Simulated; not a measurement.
# Charge state 0 of Tl_Ca in CaWO4 (C2/c), part 2 of 2

Wanted: the geometry of Tl_Ca at charge 0 in CaWO4 (C2/c), and the states that it brings. We take a cell of 24 host atoms with 1 Ca taken out and 1 Tl put in.

Plane-wave PAW DFT, LDA; relaxation and single points of a defect supercell.

So far: Set-up; Relaxation, LDA.

## Step 3: Single point

Level of this step: plane-wave PAW DFT, LDA; single point of a neutral defect supercell on the structure relaxed with LDA; PAW set soft_1.

The relaxed structure is kept and the sampling changed to a 2×2×2 shifted mesh. This run also reports how far each state near the gap is spread, and the spin density at the nuclei.

The sampling is now a 2×2×2 shifted mesh.

q0_M1.point/input.yaml reads:

```yaml
crystal:
  checkpoint: "../q0_M1.relax.run"
  host: checkpoint
basis:
  ecutwfc: 420
  xc_grid: 2
hamiltonian:
  xc: lda
  pseudopotentials: { kind: paw, paw: { folder: soft_1 }, xc_functional: pbe }
kpoints:
  mp_grid: { grid: [2, 2, 2], shift: [0.5, 0.5, 0.5] }
magnetization:
  spin_polarized: true
  initial_magnetization: 1
  spin_locking: { lock_magnetization: hard }
scf:
  occupations: { method: fermi_dirac, width: 0.01 }
  max_iter: 100
output:
  forces: true
  eigenvalues: true
  charged_corrections:
    epsilon: [[4.05, 0.0, -0.09], [0.0, 4.14, 0.0], [-0.09, 0.0, 4.05]]
    static_epsilon: [[16.9, 0.0, -3.92], [0.0, 10.5, 0.0], [-3.92, 0.0, 13.54]]
    defect_position: [0.373765, 0.626235, 0.375]
  eigenstates: { localisation: true }
  populations: true
  efg: {}
  band_densities: [{ bands: [v1, v1] }, { bands: [c1, c1] }]
  write_density: true
  write_potential: true
  volumetric_format: npy
checkpoint:
  write: "../q0_M1.point.run"
  compress: false
  write_wavefunctions: false
  write_every: 100000
```

The run is started by

```console
$ dft run input.yaml --threads 4 --pin off --max-ram 15073MiB --backend cpu --events-out ev --progress --plain --runs-dir out
```

Numbers of over 12 decimals in the logs are rounded to 6 here.

Output:

```text
[...]
crystal.checkpoint: the structure is that of <dir>, a `relax` run, at its step 7: its result, under lda at a charge of 0 e; 24 atoms read, 1 with a starting moment; this run starts in the magnetic order that was found there; [...]
W, Tl: output.efg is read without spin–orbit coupling, which moves field gradients at and beside such atoms by some per cent and up to a factor of two; PAW files take it under magnetization.noncollinear and magnetization.spin_orbit
[...]
Crystal: 24 atoms, lattice volume = 291.625 Å³
Basis set: ecut = 420 eV, 5693 PW (Γ), exchange–correlation on 90×90×144 points (8 copies of the dense FFT grid, shifted against one another)
Bands: 122, of which v1, the nominal top of the filled ones, is band 98 counted from 1 (97 counted from 0)
Symmetry: 1 space group operations
[...]
k-points: 4 of 8 (time reversal used)
[...]
Starting moments: Σ|m| = 1 μB on 1 of 24 sites
[...]
SCF iter   1: F=—  HF=-65907.995055 eV  |F-HF|=—  |Δ(HF+E_count)|=         —  Δρ=5.24e-2 (↑5.24e-2 ↓5.10e-2)  dr2=6.29e1  dr2_m=6.16e-2  M=1.000 μB ∫|m|=1.030 μB  β_m=0.30  ethr=3.10e-3  ⟨swp⟩=8.8  Hψ=4681  notcnv=0  defer=31
[...]
SCF iter  13: F=-65890.589354 eV  HF=-65890.589354 eV  |F-HF|=1.25e-8  |Δ(HF+E_count)|=   2.00e-8  Δρ=1.23e-6 (↑1.21e-6 ↓1.23e-6)  dr2=1.57e-8  dr2_m=6.04e-12  M=1.000 μB ∫|m|=1.046 μB  ethr=5.13e-11  ⟨swp⟩=15.5  Hψ=7195  notcnv=0
SCF 1 converged in 13 iterations: F = -65890.589354 eV  dr2 = 1.57e-8
[...]
SCF converged after 13 iterations
[...]
Magnetization: 1.0000 μB (98.0000 up, 97.0000 down)
Absolute magnetization: 1.0169 μB (∫|ρ↑−ρ↓|, with the PAW one-centre terms)
[...]
Per-site moments (μB) at R_I (Å): [(0.000147143, 0.967139), (0.214812, 0.991416), (0.010674, 0.728863), [... 21 left out ...]
Free energy (F): -65890.589354 eV
[...]
Internal energy: -65890.589354 eV  (E = F + TS)
E sigma→0 (E₀):  -65890.589354 eV
Fermi energy:    10.213663 (↑ 11.258253, ↓ 9.134714) eV
[...]
--- Forces (eV/Å), atoms counted from 1 ---
  atom   1  Ca    -0.00709717    -0.03029921    -0.02249528
  atom   2  Tl    -0.00095731    -0.08487454     0.00041699
  [... 1 atom left out ...]
  atom   4  W     -0.00049213    -0.08670733     0.00005157
  atom   5  O     -0.17383839     0.24308751     0.05610209
  atom   6  O      0.17554927     0.24304941    -0.05723877
  atom   7  O      0.13823591    -0.19530851     0.07753331
  [... 1 atom left out ...]
  atom   9  O     -0.17384296     0.05069922     0.00829141
  atom  10  O      0.17525751     0.05187779    -0.00908764
  [... 1 atom left out ...]
  atom  12  O     -0.14290633     0.05033790    -0.11456424
  [... 7 atoms left out ...]
  atom  20  O     -0.13844793    -0.19392028    -0.07908494
  [... 2 atoms left out ...]
  atom  23  O      0.14254393     0.05075992     0.11443935
  [... 1 atom left out ...]
  max |Σ_I F_I| component: 2.18e-6 eV/Å
--- PAW observables at the nuclei: V_zz in 10²¹ V/m², potentials from the cell's mean, atoms counted from 1 ---
  [... 2 lines on atoms farther from the defect left out ...]
  atom   2  Tl V_zz =    -3.005916   η = 0.7144   by run symmetry: allowed
            electrostatic potential = -17146.566854 V   contact ρ = 18515061.325849 e/Å³   contact ρ_s (e/Å³): all electrons +278.007015, valence +277.677269
  [... 2 lines on atoms farther from the defect left out ...]
  atom   4  W  V_zz =   -25.268176   η = 0.5499   by run symmetry: allowed
[...]
atom   5  O  V_zz =    +2.723876   η = 0.8621   by run symmetry: allowed
[...]
atom   6  O  V_zz =    +2.726651   η = 0.8619   by run symmetry: allowed
[...]
atom   7  O  V_zz =    +1.942269   η = 0.5564   by run symmetry: allowed
[...]
atom   9  O  V_zz =    +2.057825   η = 0.5743   by run symmetry: allowed
[...]
atom  10  O  V_zz =    +2.061897   η = 0.5755   by run symmetry: allowed
[...]
atom  12  O  V_zz =    -2.810635   η = 0.9096   by run symmetry: allowed
[...]
atom  20  O  V_zz =    +1.938308   η = 0.5545   by run symmetry: allowed
[...]
atom  23  O  V_zz =    -2.808711   η = 0.9103   by run symmetry: allowed
[...]
--- Band table (eV; the first three rows and the last of 8) ---
[...]
[... further k-points left out ...]
--- Löwdin populations: 24 sites ---
  site symbol       q [e]    m [muB]
     0     Ca      8.3144     0.0005
     1     Tl     12.4663     0.4463
  [... 1 atom left out ...]
     3      W     12.2640     0.0430
     4      O      6.6238     0.0459
     5      O      6.6239     0.0460
     6      O      6.6493     0.0349
  [... 1 atom left out ...]
     8      O      6.6680     0.0381
     9      O      6.6679     0.0381
  [... 1 atom left out ...]
    11      O      6.6441     0.0412
  [... 7 atoms left out ...]
    19      O      6.6494     0.0349
  [... 2 atoms left out ...]
    22      O      6.6440     0.0411
  [... 1 atom left out ...]
  spilling = 0.007306 (of n_electrons = 195.000000)
--- Band densities, each state counted as filled ---
  window                                       electrons  max residual (eV)  cut levels
  bands: [v1, v1]                    1.000000 + 1.000000             6.8e-6           0
  bands: [c1, c1]                    1.000000 + 1.000000             1.2e-5           0
```

Elapsed: 28 s, on 4 threads of Arm Neoverse V2, shared host; peak memory 1.1 GiB; 1.8 min of CPU time.

The column dr2 measures how far the density is from self-consistency, as an energy; F and HF (Harris–Foulkes) agree once it is small.

Under LDA at a 2×2×2 shifted mesh the largest force component on this structure is 0.48 eV/Å, so it isn't at rest in these settings.

States next to the filling edge at the first k-point, on the run's own zero (eigenstates.tsv). The participation number counts the atoms that a state is spread over, of 24; bands count from 0.

| spin | band | energy (eV) | occupation | participation | largest share on | share |
| --- | --- | --- | --- | --- | --- | --- |
| down | 91 | 7.680 | 1.00 | 16.3 | O11 | 0.09 |
| down | 92 | 7.695 | 1.00 | 13.2 | O23 | 0.13 |
| down | 93 | 7.806 | 1.00 | 12.9 | O8 | 0.12 |
| down | 94 | 7.885 | 1.00 | 13.0 | O11 | 0.13 |
| down | 95 | 7.931 | 1.00 | 13.2 | O21 | 0.11 |
| down | 96 | 8.025 | 1.00 | 15.6 | O17 | 0.11 |
| down | 97 | 10.455 | 0.00 | 6.7 | Tl2 | 0.35 |
| down | 98 | 12.345 | 0.00 | 6.5 | W4 | 0.35 |
| down | 99 | 12.490 | 0.00 | 11.6 | W3 | 0.16 |
| down | 100 | 12.527 | 0.00 | 11.0 | W15 | 0.17 |
| down | 101 | 12.677 | 0.00 | 11.0 | W16 | 0.20 |
| up | 92 | 7.648 | 1.00 | 13.7 | O21 | 0.11 |
| up | 93 | 7.771 | 1.00 | 12.7 | O8 | 0.13 |
| up | 94 | 7.846 | 1.00 | 13.3 | O11 | 0.13 |
| up | 95 | 7.889 | 1.00 | 13.0 | O21 | 0.12 |
| up | 96 | 7.988 | 1.00 | 15.0 | O17 | 0.12 |
| up | 97 | 10.273 | 1.00 | 6.8 | Tl2 | 0.34 |
| up | 98 | 12.288 | 0.00 | 5.6 | W4 | 0.38 |
| up | 99 | 12.447 | 0.00 | 11.0 | W16 | 0.21 |
| up | 100 | 12.493 | 0.00 | 8.6 | W15 | 0.22 |
| up | 101 | 12.639 | 0.00 | 11.4 | W16 | 0.17 |
| up | 102 | 12.739 | 0.00 | 9.3 | W16 | 0.24 |

Valence electrons by atom (Löwdin), nearest atoms first, with the excess over far atoms of the same element, which can also hold differences between inequivalent host sites (the log counts sites from 0):

| atom | distance from the centre (Å) | electrons | excess |
| --- | --- | --- | --- |
| Tl2 | 0.01 | 12.466 | - |
| O5 | 2.40 | 6.624 | -0.115 |
| O6 | 2.41 | 6.624 | -0.115 |
| O12 | 2.45 | 6.644 | -0.095 |
| O7 | 2.46 | 6.649 | -0.090 |
| O20 | 2.46 | 6.649 | -0.089 |
| O23 | 2.46 | 6.644 | -0.095 |
| O9 | 2.47 | 6.668 | -0.071 |

The largest moments in the atoms' spheres: Tl2 0.21, O6 0.04, O5 0.04, O12 0.04, O23 0.04, O9 0.04 μB.

Isotropic hyperfine couplings from the contact spin densities (Fermi contact term with core polarisation, no dipolar part), the largest:

| atom | isotope | distance from the centre (Å) | contact spin density (e/Å³) | A (MHz) |
| --- | --- | --- | --- | --- |
| Tl2 | 205Tl | 0.01 | 278 | 108014.0 |
| O6 | 17O | 2.41 | 0.467 | -41.9 |
| O5 | 17O | 2.40 | 0.466 | -41.9 |
| O10 | 17O | 2.47 | 0.363 | -32.6 |
| O9 | 17O | 2.47 | 0.363 | -32.6 |
| O12 | 17O | 2.45 | 0.361 | -32.5 |
| O23 | 17O | 2.46 | 0.361 | -32.4 |
| O7 | 17O | 2.46 | 0.350 | -31.5 |
| O20 | 17O | 2.46 | 0.350 | -31.4 |
| W4 | 183W | 3.60 | 0.644 | 18.0 |

Spin density in the ab plane at fractional z = 0.375, through the centre, with atoms of Tl and W and O within 0.45 Å of it.

Ten even steps from '_' (-7.93 × 1e-2 e/Å³) to '@' (6.26 × 1e-2 e/Å³), each cell a mean:
```
++++++++++++++++++##@@##**++++++**++
++++++++++++++++++++**++++++++++++++
++++++++++++********++++++++++++++++
++++++++++**##%%%%##**++++++++++++++
++++++++**%%@@%%%%@@##**++****++++++
++++++**%%@@++::**@@##++**%%**++++++
++++++##@@**____**@@**++****++++++++
++++++##@@**--++%%%%**++++++++++++++
****++##%%@@%%@@%%**++++++++++++++++
%%##++**%%%%%%##**++++++++++++++++**
@@##++++******++++++++++++++++++****
****++++++++++++++++++++++++++******
++++++++++##%%**++++++++++++******++
**++++++**##**++++++++++++****##****
++++++++++**++++++++++++****##******
**++++++++++++++++++++**************
**++++++++++++++++++******++******##
**++++++++++++++++**%%##++++**++****
```
Columns run along a (6.6 Å), rows up along b (6.6 Å). Atoms in or near the plane, at fractional coordinates: Tl at (0.38, 0.63), W at (0.89, 0.12), O at (0.94, 0.36), O at (0.64, 0.06), O at (0.26, 0.19), O at (0.82, 0.74).

Electrostatic potential energy in the ab plane at fractional z = 0.375, through the centre, with atoms of Tl and W and O within 0.45 Å of it. With pseudopotentials it is smooth inside the atoms' cores, unlike the true potential.

Ten even steps from '0' (-35 eV) to '9' (15 eV), each cell a mean:
```
999999999524875568
999999999878988889
999999998899999999
999999766789987899
999996311489842599
999972000389622699
999840000489635999
999830002799989999
789852137999999998
258876689999999984
159998999999999951
389999899999999841
689984369999999864
478952269999997411
268853599999973000
279987999987751000
589999999842430000
899999999511441014
```
Columns run along a (6.6 Å; values clipped at the 3rd and 97th percentile), rows up along b (6.6 Å). Atoms in or near the plane, at fractional coordinates: Tl at (0.38, 0.63), W at (0.89, 0.12), O at (0.94, 0.36), O at (0.64, 0.06), O at (0.26, 0.19), O at (0.82, 0.74).

Valence density in the ab plane at fractional z = 0.375, through the centre, with atoms of Tl and W and O within 0.45 Å of it. It is the smooth field of the valence electrons, not physical close to the nuclei.

Ten even steps from '0' (0.0 e/Å³) to '9' (6.2 e/Å³), each cell a mean:
```
000000000243101100
000000000110000000
000000000000000000
000000011000011100
000000243100134200
000002685200255200
000015995100132000
000025762000010000
110013320000000000
520001100000000013
720000000000000027
310000100000000035
100013420000000012
100026510000000133
200024200000002587
200011000001114888
000000000135325884
000000000277313531
```
Columns run along a (6.6 Å), rows up along b (6.6 Å). Atoms in or near the plane, at fractional coordinates: Tl at (0.38, 0.63), W at (0.89, 0.12), O at (0.94, 0.36), O at (0.64, 0.06), O at (0.26, 0.19), O at (0.82, 0.74).

## Step 4: A series in k-mesh

q0_M1.s0/input.yaml reads:

```yaml
crystal:
  checkpoint: "../q0_M1.relax.run"
  host: checkpoint
basis:
  ecutwfc: 420
  xc_grid: 2
hamiltonian:
  xc: lda
  pseudopotentials: { kind: paw, paw: { folder: soft_1 }, xc_functional: pbe }
kpoints:
  mp_grid: { grid: [1, 1, 1] }
magnetization:
  spin_polarized: true
  initial_magnetization: 1
  spin_locking: { lock_magnetization: hard }
scf:
  occupations: { method: fixed }
  max_iter: 100
output:
  forces: true
  eigenvalues: true
  charged_corrections:
    epsilon: [[4.05, 0.0, -0.09], [0.0, 4.14, 0.0], [-0.09, 0.0, 4.05]]
    static_epsilon: [[16.9, 0.0, -3.92], [0.0, 10.5, 0.0], [-3.92, 0.0, 13.54]]
    defect_position: [0.373765, 0.626235, 0.375]
checkpoint:
  write: "../q0_M1.s0.run"
  compress: false
  write_wavefunctions: false
  write_every: 100000
```

Single points on the same structure, on Arm Neoverse V2, shared host:

```
            setting  threads  energy less the last (eV)  largest force (eV/Å)  SCF cycles   time  peak memory (GiB)
        1x1x1 Gamma        4                    -0.0396                 0.010          13  3.3 s                0.5
1x1x1 quarter point        4                    -0.0374                 0.740          12  6.7 s               0.64
  1x1x1 zone corner        4                     0.0072                 0.534          12  3.8 s               0.57
        2x2x2 Gamma        4                     0.0078                 0.529          13   19 s                1.2
        3x3x3 Gamma        4                     0.0000                 0.503          13   70 s                1.4
```

## Step 5: Results

```yaml
charge: 0
total_moment: 1.00 μB, locked in the input
energy_gained_in_the_first_finished_relaxation_of_this_state_as_set_up: 0.47 eV, from the randomly displaced start
largest_displacement_from_the_ideal_sites: 0.17 Å
neighbours_of_tl2: O 2.40, O 2.40, O 2.46, O 2.46, O 2.46, O 2.46, O 2.47, O 2.47 Å
move_of_tl2_off_its_site: 0.01 Å
states_at_the_filling_edge: highest filled above lowest empty
largest_moment_in_an_atom_s_sphere: 0.21 μB on Tl2
```

What this shows: At charge 0 the cell relaxes by 0.47 eV from its start (a figure that depends in part on that start) in its first finished relaxation; after the last one (LDA) atoms stand up to 0.17 Å from the ideal sites. The energy fell by 0.470 eV from the randomly displaced start; against the sites as typed, O20 ends farthest off, by 0.17 Å, once the mean shift is taken out. Under LDA at a 2×2×2 shifted mesh, the highest filled level lies above the lowest empty one, over k-points or spin channels, under a smearing of 0.01 eV. Keep in mind: the images are only 6.6 Å apart; LDA makes the gap too small and tends to spread out bound carriers; spin–orbit coupling, which can matter with heavy atoms, is left out; force components of up to 0.48 eV/Å remain in a run at the final settings.

[Logs are printed without paths, hosts, clocks, repeated set-up lines and the standing remarks that a program may print on its own settings, such as how far it seeks lower states.]

[Hosts, paths, dates, database ids (printed as entryN), source tags and the programs' standing remarks are cut or masked in the printed files.]

[A defect's name tells the site on which it was built; relaxed atoms can leave that site.]

[For some hosts the program warned that the k-mesh of the response run may be too coarse for force constants and the static dielectric constant; such warnings are not shown here.]
